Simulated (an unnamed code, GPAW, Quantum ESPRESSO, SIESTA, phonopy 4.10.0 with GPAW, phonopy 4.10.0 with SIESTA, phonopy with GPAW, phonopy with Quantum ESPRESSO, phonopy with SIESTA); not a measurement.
# TiH2 (I4/mmm): zone-centre modes from displaced atoms, part 2 of 2

Is this structure of TiH2 (I4/mmm) stable at the zone centre, and do the programs agree?

Quantum ESPRESSO 7.5; DFT LDA, scalar-relativistic, plane waves, JTH PAW pseudopotentials (first level; the others are named where they enter).

So far, lowest optical zone-centre mode (cm⁻¹): step 5 (force constants by phonopy, Quantum ESPRESSO LDA (own cell)) 1184; step 7 (from forces to phonons, GPAW LDA) 1183.

## (8) The two compared: Quantum ESPRESSO LDA JTH PAW 40 (own cell) and GPAW LDA 650

Modes are matched by rank at each shared wavevector, so modes of unlike symmetry can be paired where their order differs.

Worked out from the results:

| Quantity | Value |
| --- | --- |
| root-mean-square difference | 0.87 cm⁻¹ |
| largest difference | 1.18 cm⁻¹ |

Mode numbers are those of the first run; the acoustic modes at Γ are left out. Frequencies side by side, by row:

```
q (reciprocal lattice)  mode  Quantum ESPRESSO LDA JTH PAW 40 (own cell) (cm⁻¹)  GPAW LDA 650 (cm⁻¹)
                 0 0 0     4                                               1184                 1183
                 0 0 0     5                                               1184                 1183
                 0 0 0     6                                               1198                 1197
                 0 0 0     7                                               1332                 1333
                 0 0 0     8                                               1332                 1333
                 0 0 0     9                                               1350                 1350
```

The largest difference on the solved modes is 1.18 cm⁻¹, 0.087 % of the first level's highest frequency.

## (9) Displaced cells, SIESTA LDA DZP

Strictly confined atomic orbitals (DZP) keep the basis small; forces then carry an error of the basis and a ripple from the real-space grid.

This step: DFT LDA, numerical atomic orbitals (DZP), PseudoDojo norm-conserving pseudopotentials converted to PSML (SIESTA 5.4.2).

forces.py reads:

```python
import os
import numpy as np
from ase.io import read, write
from ase.units import Rydberg
from ase.calculators.siesta import Siesta
from ase.calculators.siesta.parameters import Species
from glob import glob

def calculator(label):
    return Siesta(label='siesta', directory=label, command='mpirun -n 4 siesta < PREFIX.fdf > PREFIX.out', xc='PW92', basis_set='DZP',
                  energy_shift=0.01 * Rydberg, mesh_cutoff=800 * Rydberg, spin='non-polarized', pseudo_path=os.path.abspath('pseudo'), symlink_pseudos=True,
                  species=[Species(symbol=e, basis_set='DZP', pseudopotential=e + '.psml') for e in ['Ti', 'H']],
                  fdf_arguments={'kgrid.MonkhorstPack': ['18 0 0 0.0', '0 18 0 0.0', '0 0 18 0.0'], 'SCF.DM.Tolerance': 1e-6, 'MaxSCFIterations': 200, 'SCF.MustConverge': True,
                                 'ElectronicTemperature': '0.1 eV', 'SCF.Mixer.Weight': 0.2, 'SCF.Mixer.History': 8, 'Diag.ParallelOverK': True,
                                 'Grid.CellSampling': ['0.5 0.5 0.0', '0.5 0.0 0.5', '0.0 0.5 0.5']})

forces = []
for name in sorted(glob('POSCAR-*')):
    atoms = read(name, format='vasp')
    atoms.calc = calculator(name.replace('POSCAR', 'disp'))
    forces.append(atoms.get_forces())
    print(name, 'energy', round(atoms.get_potential_energy(), 6), 'eV  largest force', round(float(abs(forces[-1]).max()), 5), 'eV/A', flush=True)
np.save('forces.npy', np.array(forces))
```

POSCAR reads:

```
Ti H 
 1.0000000000000000
    -1.5496439999999998    1.5496439999999987    2.1390513999999987
     1.5496439999999991   -1.5496440000000002    2.1390513999999992
     1.5496439999999991    1.5496439999999998   -2.1390514000000000
 Ti  H  
   1   2
Direct
  0.0000000000000000 -0.0000000000000000  0.0000000000000000
  0.7500000000000000  0.2500000000000000  0.5000000000000000
  0.2499999999999999  0.7500000000000001  0.5000000000000000
```

displace.py reads:

```python
import phonopy
from phonopy.interface.calculator import read_crystal_structure, write_supercells_with_displacements

cell, info = read_crystal_structure('POSCAR', interface_mode='vasp')
ph = phonopy.Phonopy(cell, supercell_matrix=[1, 1, 1], primitive_matrix='P')
ph.generate_displacements(distance=0.03)
write_supercells_with_displacements('vasp', ph.supercell, ph.supercells_with_displacements)
ph.save('phonopy_disp.yaml')
print(len(ph.supercells_with_displacements), 'displaced supercells of', len(ph.supercell), 'atoms')
```

Command:

```bash
$ python displace.py
$ python forces.py
```

What it wrote:

```text
POSCAR-001 energy -1647.24319 eV  largest force 0.21933 eV/A
POSCAR-002 energy -1647.245194 eV  largest force 0.12556 eV/A
```

Numbers from this step:

```yaml
net_force_left_over_by_displaced_cell: 3.50e-4, 3.00e-5 eV/Å
```

The largest force components lie between 0.13 and 0.22 eV/Å.

## (10) Force constants by phonopy, SIESTA LDA DZP

phonons.py reads:

```python
import numpy as np
import phonopy

ph = phonopy.load('phonopy_disp.yaml', produce_fc=False, is_nac=False)
f = np.load('forces.npy')
ph.forces = f - f.mean(axis=1, keepdims=True)
ph.produce_force_constants()
ph.symmetrize_force_constants()
ph.run_qpoints([[0, 0, 0]])
print('THz', np.round(ph.qpoints.frequencies[0], 3))
ph.set_irreps([0, 0, 0], degeneracy_tolerance=0.05)
ph.show_irreps()
```

Command:

```bash
$ python phonons.py
```

What it wrote:

```text
THz [-0.    -0.    -0.    35.944 35.944 36.365 40.107 40.107 40.469]

-------------------------------
  Irreducible representations
-------------------------------
q-point: [0. 0. 0.]
Point group: 4/mmm
Point group at q-point: 4/mmm

Original rotation matrices:

     1         2         3         4         5         6
 --------  --------  --------  --------  --------  --------
  1  0  0  -1  0  0   0  1  0   0 -1  0   0  1 -1   0 -1  1
  0  1  0   0 -1  0   0  1 -1   0 -1  1   1  0 -1  -1  0  1
  0  0  1   0  0 -1  -1  1  0   1 -1  0   0  0 -1   0  0  1

     7         8         9        10        11        12
 --------  --------  --------  --------  --------  --------
[...]
13        14        15        16
 --------  --------  --------  --------
  0 -1  1   0  1 -1  -1  0  1   1  0 -1
  0 -1  0   0  1  0   0 -1  1   0  1 -1
  1 -1  0  -1  1  0   0  0  1   0  0 -1

Transformation matrix:

-0.500  0.500  0.500
 0.500 -0.500  0.500
 0.500  0.500 -0.500

Rotation matrices after transformation matrix:

     E         i        C4        S4        C2        sgh
[...]
C4        S4        C2'       sgv      C2''       sgd
 --------  --------  --------  --------  --------  --------
[...]
-1  0  0   1  0  0   0 -1  0   0  1  0  -1  0  0   1  0  0
  0  0  1   0  0 -1   0  0 -1   0  0  1   0  0 -1   0  0  1

    C2'       sgv      C2''       sgd
 --------  --------  --------  --------
 -1  0  0   1  0  0   0  1  0   0 -1  0
  0  1  0   0 -1  0   1  0  0  -1  0  0
  0  0 -1   0  0  1   0  0 -1   0  0  1

Character table:

  1 (  -0.000): Not found. Try adjusting tolerance value in IRREPS.
    ( 3,   0.0) ( 3, 180.0) ( 1,   0.0) ( 1, 180.0) ( 1, 180.0) ( 1,   0.0)
    ( 1,   0.0) ( 1, 180.0) ( 1, 180.0) ( 1,   0.0) ( 1, 180.0) ( 1,   0.0)
    ( 1, 180.0) ( 1,   0.0) ( 1, 180.0) ( 1,   0.0)

  4 (  35.944): Eu
    ( 2,   0.0) ( 2, 180.0) ( 0,   0.0) ( 0,   0.0) ( 2, 180.0) ( 2,   0.0)
[...]
( 0,   0.0) ( 0,   0.0) ( 0,   0.0) ( 0,   0.0)

  6 (  36.365): A2u
[...]
( 1, 180.0) ( 1,   0.0) ( 1, 180.0) ( 1,   0.0)

  7 (  40.107): Eg
[...]
( 0,   0.0) ( 0,   0.0) ( 0,   0.0) ( 0,   0.0)

  9 (  40.469): B1g
    ( 1,   0.0) ( 1,   0.0) ( 1, 180.0) ( 1, 180.0) ( 1,   0.0) ( 1,   0.0)
    ( 1, 180.0) ( 1, 180.0) ( 1,   0.0) ( 1,   0.0) ( 1, 180.0) ( 1, 180.0)
    ( 1,   0.0) ( 1,   0.0) ( 1, 180.0) ( 1, 180.0)
```

Worked out from the results:

```
lowest optical zone-centre mode : 1199 cm⁻¹
```

No LO-TO term; unit eigenvectors of the mass-weighted matrix. Modes at Γ, with each element's share of the kinetic energy:

```
mode  frequency (cm⁻¹)  Ti %  H %
   1               0.0    96    4
   2               0.0    96    4
   3               0.0    96    4
   4            1199.0     4   96
   5            1199.0     4   96
   6            1213.0     4   96
   7            1337.8     0  100
   8            1337.8     0  100
   9            1349.9     0  100
```

The highest optical mode goes from 1349.8 cm⁻¹ in the first level to 1349.9 cm⁻¹ in the same cell.

## (11) Side by side: Quantum ESPRESSO LDA JTH PAW 40 (own cell) and SIESTA LDA DZP

Modes are paired by rank here, not by symmetry.

Worked out from the results:

* root-mean-square difference: 10.9 cm⁻¹
* largest difference: 15.15 cm⁻¹

Mode numbers are those of the first run; the acoustic modes at Γ are left out. Frequencies side by side, by row:

```
q (reciprocal lattice)  mode  Quantum ESPRESSO LDA JTH PAW 40 (own cell) (cm⁻¹)  SIESTA LDA DZP (cm⁻¹)
                 0 0 0     4                                               1184                   1199
                 0 0 0     5                                               1184                   1199
                 0 0 0     6                                               1198                   1213
                 0 0 0     7                                               1332                   1338
                 0 0 0     8                                               1332                   1338
                 0 0 0     9                                               1350                   1350
```

The largest difference on the solved modes is 15.2 cm⁻¹, 1.1 % of the first level's highest frequency, between 1198 and 1213 cm⁻¹ as paired by rank.

## (12) Displaced cells, GPAW LDA szp(dzp)

Atomic orbitals (szp(dzp)) on a grid make a smaller and less complete basis than plane waves.

This step: DFT LDA, scalar-relativistic, numerical atomic orbitals (szp(dzp)), GPAW PAW setups (GPAW 26.7.0).

forces.py reads:

```python
import os
import numpy as np
from ase.io import read, write
from gpaw import GPAW, FermiDirac
from glob import glob
from ase.parallel import parprint, world

def calculator(label):
    return GPAW(mode='lcao', basis='szp(dzp)', h=0.14, xc='LDA', kpts={'size': (18, 18, 18), 'gamma': True},
                occupations=FermiDirac(0.1), convergence={'density': 1e-7}, maxiter=200, txt=label + '.txt')

forces = []
for name in sorted(glob('POSCAR-*')):
    atoms = read(name, format='vasp')
    atoms.calc = calculator(name.replace('POSCAR', 'disp'))
    forces.append(atoms.get_forces())
    parprint(name, 'energy', round(atoms.get_potential_energy(), 6), 'eV  largest force', round(float(abs(forces[-1]).max()), 5), 'eV/A', flush=True)
if world.rank == 0:
    np.save('forces.npy', np.array(forces))
```

POSCAR is that of step 9.

displace.py is that of step 9.

Command:

```bash
$ python displace.py
$ mpirun -n 4 gpaw python forces.py
```

What it wrote:

```text

```

The run was cut off at its time limit.

The time allotted to this level ran out, so this level gives no phonons.

## (13) All levels side by side

Results are set side by side.

Optical modes at the zone centre, no LO-TO term. Levels:

```
                                     level  volume (Å³/atom)  highest (cm⁻¹)  median (cm⁻¹)  lowest optical (cm⁻¹)  imaginary modes
Quantum ESPRESSO LDA JTH PAW 40 (own cell)             6.849            1350           1265                   1184                0
                              GPAW LDA 650             6.849            1350           1265                   1183                0
                            SIESTA LDA DZP             6.849            1350           1275                   1199                0
```

The highest mode spans 1349.8 to 1349.9 cm⁻¹ over the rows.

## (14) Summary of results

```yaml
space_group_after_relaxation: I4/mmm
highest_and_lowest_optical_mode_quantum_espresso_lda_jth_paw_40_own_cell: 1350 and 1184 cm⁻¹
highest_and_lowest_optical_mode_gpaw_lda_650: 1350 and 1183 cm⁻¹
highest_and_lowest_optical_mode_siesta_lda_dzp: 1350 and 1199 cm⁻¹
highest_optical_zone_centre_mode_no_lo_to_term_first_level: 1350 cm⁻¹
```

What this shows: With Quantum ESPRESSO LDA the optical modes of TiH2 at the zone centre run from 1184 to 1350 cm⁻¹, so it is stable at Γ. In the first level's cell, GPAW LDA 650 misses Quantum ESPRESSO LDA JTH PAW 40 by 0.064 %, and SIESTA LDA DZP, the farthest, misses it by 0.81 % of its highest frequency (root mean square). GPAW LDA 650 and SIESTA LDA DZP stand 0.86 % apart by the same measure. Where modes are paired by rank, a crossing of modes can hide larger changes than these shares show. No phonons were obtained from GPAW LDA szp(dzp). No row of the table has an imaginary mode at the zone centre; other wavevectors were not solved. These are harmonic frequencies at zero temperature: anharmonic shifts and linewidths and thermal expansion are left out. In a metal the frequencies hang on the k mesh and the smearing, most of all near Kohn anomalies. The unnamed code's run uses PAW files made for PBE under another functional. The electrons are smeared by 0.1 eV in the forces, which acts like an electron temperature; in a metal or semimetal, modes can move by several per cent with it and with the k mesh.

[Host names and launcher messages were left out of these logs when they were recorded.]

[Logs are printed without paths, hosts, clocks, repeated set-up lines and the standing remarks that a program may print on its own settings, such as how far it seeks lower states.]

[Hosts, paths, dates, database ids (printed as entryN), source tags and the programs' standing remarks are cut or masked in the printed files.]
